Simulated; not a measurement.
# The antisite Si_Ga in LiGaSi2O6 (C2/c) at charge 0, part 2 of 2

Wanted: the geometry of Si_Ga at charge 0 in LiGaSi2O6 (C2/c), and the states that it brings. We take a cell of 80 host atoms with 1 Ga taken out and 1 Si put in.

Plane-wave PAW DFT, PBEsol; relaxation and single points of a defect supercell.

So far: Starting point; Geometry, PBEsol.

## Step 2: Geometry, PBEsol (continued)

Level of this step: plane-wave PAW DFT, PBEsol; relaxation of all atoms of a defect supercell; PAW set soft_1.

The steps of the relaxation:

```tsv
step	energy less that of the first step (eV)	largest force component (eV/Å)
1	0.0000	3.8652
2	-1.4832	2.3258
3	-2.8358	0.5468
4	-2.5023	1.0458
5	-2.9945	0.1503
6	-3.0109	0.0877
7	-3.0158	0.0671
8	-3.0138	0.0823
9	-3.0188	0.0337
10	-3.0191	0.0045
```

Relaxation steps 4, 8 were tried and not accepted.

The atoms that moved most (Å, from the sites as typed, ahead of the random displacement, the mean shift of all atoms taken out):

```tsv
atom	dx	dy	dz	length
O40	-0.036	0.026	0.184	0.190
O45	-0.068	0.153	0.089	0.189
O60	-0.148	-0.067	0.088	0.185
O35	0.029	0.033	-0.173	0.178
O43	0.068	0.145	-0.072	0.176
O63	0.150	-0.033	-0.044	0.160
O72	-0.007	-0.140	-0.047	0.148
O74	0.060	-0.021	0.061	0.089
```

The largest force component ends at 0.0045 eV/Å, within the tolerance of 0.02 eV/Å. The energy fell by 3.02 eV, counted from the randomly displaced start.

Neighbours of Si15 at the end:

```tsv
atom	distance (Å)
O63	1.746
O60	1.749
O40	1.822
O35	1.827
O43	1.922
O45	1.939
Li1	3.002
Li4	3.004
```

## Step 3: Single point on the relaxed structure

Defect states can disperse in a cell of this size, so the energy is taken again at a 2×2×2 shifted mesh, on the relaxed structure. This run also reports how far each state near the gap is spread, and the spin density at the nuclei.

The sampling is now a 2×2×2 shifted mesh.

q0_M1.point/input.yaml reads:

```yaml
crystal:
  checkpoint: "../q0_M1.relax.run"
  host: checkpoint
basis:
  ecutwfc: 420
  xc_grid: 2
hamiltonian:
  xc: pbesol
  pseudopotentials: { kind: paw, paw: { folder: soft_1 }, xc_functional: pbe }
kpoints:
  mp_grid: { grid: [2, 2, 2], shift: [0.5, 0.5, 0.5] }
magnetization:
  spin_polarized: true
  initial_magnetization: 1
  spin_locking: { lock_magnetization: hard }
scf:
  occupations: { method: fermi_dirac, width: 0.01 }
  max_iter: 60
output:
  forces: true
  eigenvalues: true
  charged_corrections:
    epsilon: [3.13, 3.12, 3.16]
    static_epsilon: [[8.12, 0.0, 0.84], [0.0, 10.46, 0.0], [0.84, 0.0, 10.0]]
    defect_position: [0.667248, 0.56766, 0.432614]
  eigenstates: { localisation: true }
  populations: true
  efg: {}
  band_densities: [{ bands: [v1, v1] }, { bands: [c1, c1] }]
  write_density: true
  write_potential: true
  volumetric_format: npy
checkpoint:
  read: "../q0_M1.relax.run"
  write: "../q0_M1.point.run"
  compress: false
  write_wavefunctions: false
  write_every: 100000
```

On the command line:

```console
dft run input.yaml --threads 4 --pin off --max-ram 7536MiB --backend cpu --events-out ev --progress --plain --runs-dir out
```

Numbers of over 12 decimals in the logs are rounded to 6 here.

Output:

```text
[...]
crystal.checkpoint: the structure is that of <dir>, a `relax` run, at its step 10: its result, under pbesol at a charge of 0 e; 80 atoms read, 0 with a starting moment; crystal.structure_sha256 for this input is
[...]
Crystal: 80 atoms, lattice volume = 817.488 Å³
Basis set: ecut = 420 eV, 15987 PW (Γ), exchange–correlation on 144×128×180 points (8 copies of the dense FFT grid, shifted against one another)
Bands: 316, of which v1, the nominal top of the filled ones, is band 236 counted from 1 (235 counted from 0)
Symmetry: 1 space group operations
[...]
k-points: 4 of 8 (time reversal used)
[...]
Stability of the state it starts from, as read at its close in the collinear treatment: not read negative (Ritz values of 1 − χ₀K, real part plus size of imaginary part, from 1.1 to 1.4, by its mixing steps under no symmetry); [...]
Starting moments: Σ|m| = 1 μB on 80 of 80 sites; this step starts from the density that it was given
[...]
iter 1 solved again at ethr=1.45e-6 eV; its pass at ethr=3.10e-3 eV (dr2=6.85e-3 eV) is discarded
[...]
SCF iter   8: F=-65392.622039 eV  HF=-65392.622039 eV  |F-HF|=1.89e-9  |Δ(HF+E_count)|=   7.84e-9  Δρ=3.70e-7 (↑3.70e-7 ↓3.35e-7)  dr2=3.44e-9  dr2_m=5.47e-11  M=1.000 μB ∫|m|=1.098 μB  ethr=3.83e-12  ⟨swp⟩=7.1  Hψ=12646  notcnv=0
SCF 1 converged in 8 iterations: F = -65392.622039 eV  dr2 = 3.44e-9
[...]
SCF converged after 8 iterations
[...]
Magnetization: 1.0000 μB (236.0000 up, 235.0000 down)
Absolute magnetization: 1.0246 μB (∫|ρ↑−ρ↓|, with the PAW one-centre terms)
[...]
Per-site moments (μB) at R_I (Å): [(0.000776474, 0.836629), (0.000785158, 0.835160), (0.000737458, 0.836351), [... 77 left out ...]
Free energy (F): -65392.622039 eV
[...]
Internal energy: -65392.622037 eV  (E = F + TS)
E sigma→0 (E₀):  -65392.622038 eV
Entropy (-TS):   -0.000002 eV (-0.000 meV/atom)
Fermi energy:    10.203537 (↑ 10.549171, ↓ 7.576443) eV
[...]
--- Forces (eV/Å), atoms counted from 1 ---
  atom   1  Li    -0.00217382    -0.00965514     0.00242670
  atom   2  Li     0.00568174     0.00551975    -0.00359853
  [... 1 atom left out ...]
  atom   4  Li     0.00354646    -0.00577910    -0.00155517
  [... 2 atoms left out ...]
  atom   7  Li    -0.00664541     0.00407603     0.00327027
  [... 7 atoms left out ...]
  atom  15  Si     0.00104320    -0.03138254     0.00600978
  [... 19 atoms left out ...]
  atom  35  O      0.06929424     0.06102248    -0.04421427
  [... 4 atoms left out ...]
  atom  40  O     -0.03424103     0.04167464     0.03443472
  [... 2 atoms left out ...]
  atom  43  O     -0.01522045     0.02102913    -0.04841174
  [... 1 atom left out ...]
  atom  45  O      0.00495843     0.01259871     0.04358883
  [... 14 atoms left out ...]
  atom  60  O     -0.00014435     0.01187381     0.00630518
  [... 2 atoms left out ...]
  atom  63  O     -0.00188173     0.02410562    -0.01550277
  [... 17 atoms left out ...]
  max |Σ_I F_I| component: 6.51e-6 eV/Å
--- PAW observables at the nuclei: V_zz in 10²¹ V/m², potentials from the cell's mean, atoms counted from 1 ---
  atom   1  Li V_zz =    -0.105042   η = 0.5256   by run symmetry: allowed
            electrostatic potential = -169.733699 V   contact ρ = 92.930309 e/Å³   contact ρ_s (e/Å³): all electrons +0.017090, valence +0.016730
  [... 4 lines on atoms farther from the defect left out ...]
  atom   4  Li V_zz =    +0.108755   η = 0.7969   by run symmetry: allowed
[...]
atom   7  Li V_zz =    -0.180285   η = 0.6366   by run symmetry: allowed
[...]
atom  15  Si V_zz =    -0.435608   η = 0.7048   by run symmetry: allowed
[...]
atom  35  O  V_zz =    +7.189056   η = 0.8840   by run symmetry: allowed
[...]
atom  40  O  V_zz =    +7.063707   η = 0.9931   by run symmetry: allowed
[...]
atom  43  O  V_zz =    -7.469388   η = 0.8065   by run symmetry: allowed
[...]
atom  45  O  V_zz =    -7.498422   η = 0.7365   by run symmetry: allowed
[...]
atom  60  O  V_zz =    +9.792665   η = 0.2191   by run symmetry: allowed
[...]
atom  63  O  V_zz =   +10.141721   η = 0.1080   by run symmetry: allowed
[...]
--- Band table (eV; the first three rows and the last of 8) ---
[...]
[... further k-points left out ...]
--- Löwdin populations: 80 sites ---
  site symbol       q [e]    m [muB]
     0     Li      2.1991     0.0144
     1     Li      2.1931     0.0164
  [... 1 atom left out ...]
     3     Li      2.1974     0.0144
  [... 2 atoms left out ...]
     6     Li      2.1989     0.0168
  [... 7 atoms left out ...]
    14     Si      2.4682     0.0122
  [... 19 atoms left out ...]
    34      O      6.7245     0.0114
  [... 4 atoms left out ...]
    39      O      6.7235     0.0102
  [... 2 atoms left out ...]
    42      O      6.7204     0.0130
  [... 1 atom left out ...]
    44      O      6.7215     0.0127
  [... 14 atoms left out ...]
    59      O      6.7657     0.0058
  [... 2 atoms left out ...]
    62      O      6.7675     0.0053
  [... 17 atoms left out ...]
  spilling = 0.009383 (of n_electrons = 471.000000)
--- Band densities, each state counted as filled ---
  window                                       electrons  max residual (eV)  cut levels
  bands: [v1, v1]                    1.000000 + 1.000000             1.1e-4           0
  bands: [c1, c1]                    1.000000 + 1.000000             1.3e-4           0
```

Elapsed: 3.7 min, on 4 threads of Arm Neoverse V1, shared host; peak memory 5.2 GiB; 14 min of CPU time.

Under PBEsol at a 2×2×2 shifted mesh the largest force component on this structure is 0.07 eV/Å.

States next to the filling edge at the first k-point, on the run's own zero (eigenstates.tsv). The participation number counts the atoms that a state is spread over, of 80; bands count from 0.

```tsv
spin	band	energy (eV)	occupation	participation	largest share on	share
down	229	4.968	1.00	33.8	O64	0.06
down	230	5.004	1.00	23.0	O62	0.13
down	231	5.016	1.00	20.9	O62	0.11
down	232	5.058	1.00	24.3	O53	0.10
down	233	5.069	1.00	25.6	O58	0.11
down	234	5.136	1.00	18.4	O53	0.15
down	235	9.962	0.00	57.6	Ga10	0.04
down	236	11.102	0.00	17.3	Ga10	0.15
down	237	11.264	0.00	30.0	Ga13	0.10
down	238	11.298	0.00	28.4	Ga9	0.09
down	239	11.665	0.00	28.7	Ga14	0.11
up	230	4.990	1.00	23.0	O62	0.13
up	231	5.003	1.00	21.0	O62	0.12
up	232	5.045	1.00	24.2	O53	0.10
up	233	5.056	1.00	25.6	O58	0.11
up	234	5.125	1.00	18.2	O53	0.15
up	235	9.901	1.00	56.6	Ga10	0.04
up	236	11.017	0.00	16.2	Ga10	0.15
up	237	11.200	0.00	32.0	Ga13	0.08
up	238	11.235	0.00	27.3	Ga16	0.09
up	239	11.608	0.00	26.7	Ga14	0.13
up	240	11.746	0.00	25.8	Ga14	0.10
```

Löwdin populations of the atoms near the centre, and their excess over far atoms of the same element, which can also hold differences between inequivalent host sites (the log counts sites from 0):

```tsv
atom	distance from the centre (Å)	electrons	excess
Si15	0.01	2.468	0.077
O60	1.74	6.766	0.013
O63	1.76	6.768	0.015
O40	1.82	6.723	-0.029
O35	1.83	6.725	-0.028
O45	1.93	6.722	-0.031
O43	1.93	6.720	-0.032
Li4	3.00	2.197	0.004
```

The atoms' spheres hold 0.46 of the 1 μB, none over 0.03 μB.

Contact couplings A = (2/3) μ0 ge μB gN μN ρs / (2S h), for each element's most abundant magnetic isotope:

```tsv
atom	isotope	distance from the centre (Å)	contact spin density (e/Å³)	A (MHz)
Ga11	69Ga	3.18	8.07	1286.2
Ga10	69Ga	3.18	7.58	1207.6
Ga16	69Ga	6.42	5.15	821.1
Ga14	69Ga	5.29	4.89	778.8
Ga13	69Ga	6.36	4.64	739.5
Ga9	69Ga	6.63	3.99	635.6
Ga12	69Ga	5.25	2.74	437.3
Si15	29Si	0.01	0.793	-104.4
O48	17O	4.75	0.894	-80.3
O34	17O	3.70	0.873	-78.4
```

Spin density in the bc plane at fractional x = 0.667, through the centre, with atoms of Si and Ga and O within 0.45 Å of it.

Ten even steps from '_' (-3.25 × 1e-2 e/Å³) to '@' (3.84 × 1e-2 e/Å³), each cell a mean:
```
======================++++++==++++==================
======================++++++::__==++++==============
========================++++++====**++++============
==============++++++========++++++**++++============
==================++================++==============
================================++++================
==================================++++==============
==============================++====================
++++==============================================++
++**++====================++++======================
==++++======================++++====================
====================================================
====================================================
========================++++====++++================
==========================++++++++++++==============
================++================++================
================++==================================
================================++**++==============
==================================**++==============
============================++++====================
**++==============================================**
@@%%++====================++**++==================**
++**++======================****++==================
======================++++++========================
```
Columns run along b (9.2 Å), rows up along c (12.9 Å). Atoms in or near the plane, at fractional coordinates: Si at (0.57, 0.43), Ga at (0.58, 0.92), Si at (0.51, 0.20), O at (0.64, 0.25), O at (0.67, 0.71), O at (0.01, 0.11), O at (0.03, 0.61), O at (0.55, 0.10), O at (0.52, 0.59), O at (0.29, 0.35), O at (0.31, 0.84).

Valence density in the bc plane at fractional x = 0.667, through the centre, with atoms of Si and Ga and O within 0.45 Å of it. It is the smooth field of the valence electrons, not physical close to the nuclei.

Ten steps, logarithmic in the rise over the least value, from '_' (0 e/Å³) to '@' (28 e/Å³), each cell a mean:
```
______........______....::++##++::..________________
________..::::::..______..++@@@@##::..______....::..
--..____..--==++==::______..==####==..______..::----
==--..____::++****++::..____....::::....______..::==
----::..____::==**++==::......::::....__________..::
__....________..::----::....::==++==--..____________
__________________..........::--++**++--..__________
::..________________..::::......::==++==::..__..::--
**++::..____________..--====--::....::::..____..--++
**##++--..__________..::++****==::______________..==
--++++==::..__________..--++**++--..______________..
__..::::::..________......::----::..________________
______........______................______....::..__
..______..::::..______......____......____..::----::
::..____..--====--..______....................::----
::..______::++**++--..____..::::::..............::::
....________::==++++--::..::--++++--..____________..
______________..::----::..::--++****==..____________
__________________..........::--++**++--..__________
..__________________....::::....::::::::..__....::::
++--..________________::--====--..____________::--++
**++--..______________..--++**++--..__________..::++
======::..______________..--++**==::______________::
....::::....__________....::::----::..______________
```
Columns run along b (9.2 Å), rows up along c (12.9 Å). Atoms in or near the plane, at fractional coordinates: Si at (0.57, 0.43), Ga at (0.58, 0.92), Si at (0.51, 0.20), O at (0.64, 0.25), O at (0.67, 0.71), O at (0.01, 0.11), O at (0.03, 0.61), O at (0.55, 0.10), O at (0.52, 0.59), O at (0.29, 0.35), O at (0.31, 0.84).

Electrostatic potential energy in the bc plane at fractional x = 0.667, through the centre, with atoms of Si and Ga and O within 0.45 Å of it. With pseudopotentials it is smooth inside the atoms' cores, unlike the true potential.

Ten even steps from '0' (-31 eV) to '9' (12 eV), each cell a mean:
```
99987667899769987899999999
99998767899878999789998889
79999722589987799868998765
36999930028999877668999874
77899995104889988889999998
99999999866546741379999999
99999999997400351016999999
89999999999731046425899987
13899999999732457889999971
00179999999820058999999995
73258999999872017999999999
99877788998743458999999999
99987677898720125899998899
99998877899851451489987668
89999734799986210168998655
78999820058998754578999876
88999983015678522689999988
99999999864113510059999999
99999999986200142127999999
99999999999741147778999988
37999999999962257899999851
01599999999970016999999982
52488999999986202899999998
99877789999766666999999999
```
Columns run along b (9.2 Å; values clipped at the 3rd and 97th percentile), rows up along c (12.9 Å). Atoms in or near the plane, at fractional coordinates: Si at (0.57, 0.43), Ga at (0.58, 0.92), Si at (0.51, 0.20), O at (0.64, 0.25), O at (0.67, 0.71), O at (0.01, 0.11), O at (0.03, 0.61), O at (0.55, 0.10), O at (0.52, 0.59), O at (0.29, 0.35), O at (0.31, 0.84).

From the caveats of place-levels on the PBEsol run of this state at a 2×2×2 shifted mesh, each cut to its opening words:

- charge 0 (1 μB): a band-filling correction moves a carrier to the host's band edge, which changes its energy by -0.326 eV
- charge 0 (1 μB): its displacements don't fall off away from the defect: farther atoms stand 0.025 Å off the host's places
- charge 0 (1 μB): its moments are held at its close (magnetization.spin_locking), by a field of 0.242 eV a Bohr magneton, and its energy and levels are of the state that this [...]

## Step 4: Results

- charge: 0
- total moment: 1.00 μB, locked in the input
- energy gained in the first finished relaxation of this state as set up: 3.02 eV, from the randomly displaced start
- largest displacement from the ideal sites: 0.19 Å
- neighbours of Si15: O 1.75, O 1.75, O 1.82, O 1.83, O 1.92, O 1.94 Å
- move of Si15 off its site: 0.02 Å
- states at the filling edge: highest filled above lowest empty

**Reading.** At charge 0 the cell relaxes by 3.02 eV from its start (a figure that depends in part on that start) in its first finished relaxation; after the last one (PBEsol) atoms stand up to 0.19 Å from the ideal sites. place-levels (PBEsol) holds charge 0 at 1 μB, and puts (+1/0) at 4.54 eV (with band filling) above the valence top, with a gap of 4.49 eV. The energy fell by 3.019 eV from the randomly displaced start; against the sites as typed, O40 ends farthest off, by 0.19 Å, once the mean shift is taken out. Under PBEsol at a 2×2×2 shifted mesh, the highest filled level lies above the lowest empty one, over k-points or spin channels, under a smearing of 0.01 eV. Under PBEsol at a 2×2×2 shifted mesh, the place-levels run that reads this state adds a band-filling term of -0.33 eV, which it does where it finds carriers beyond a band edge of the host. Under PBEsol the spin or a carrier reads as spread out; as far as it is, those hyperfine couplings shrink as the cell grows and aren't those of a centre alone. Keep in mind: PBEsol makes the gap too small and tends to spread out bound carriers.

[Logs are printed without paths, hosts, clocks, repeated set-up lines and the standing remarks that a program may print on its own settings, such as how far it seeks lower states.]

[Hosts, paths, dates, database ids (printed as entryN), source tags and the programs' standing remarks are cut or masked in the printed files.]

[A defect's name tells the site on which it was built; relaxed atoms can leave that site.]

[For some hosts the program warned that the k-mesh of the response run may be too coarse for force constants and the static dielectric constant; such warnings are not shown here.]
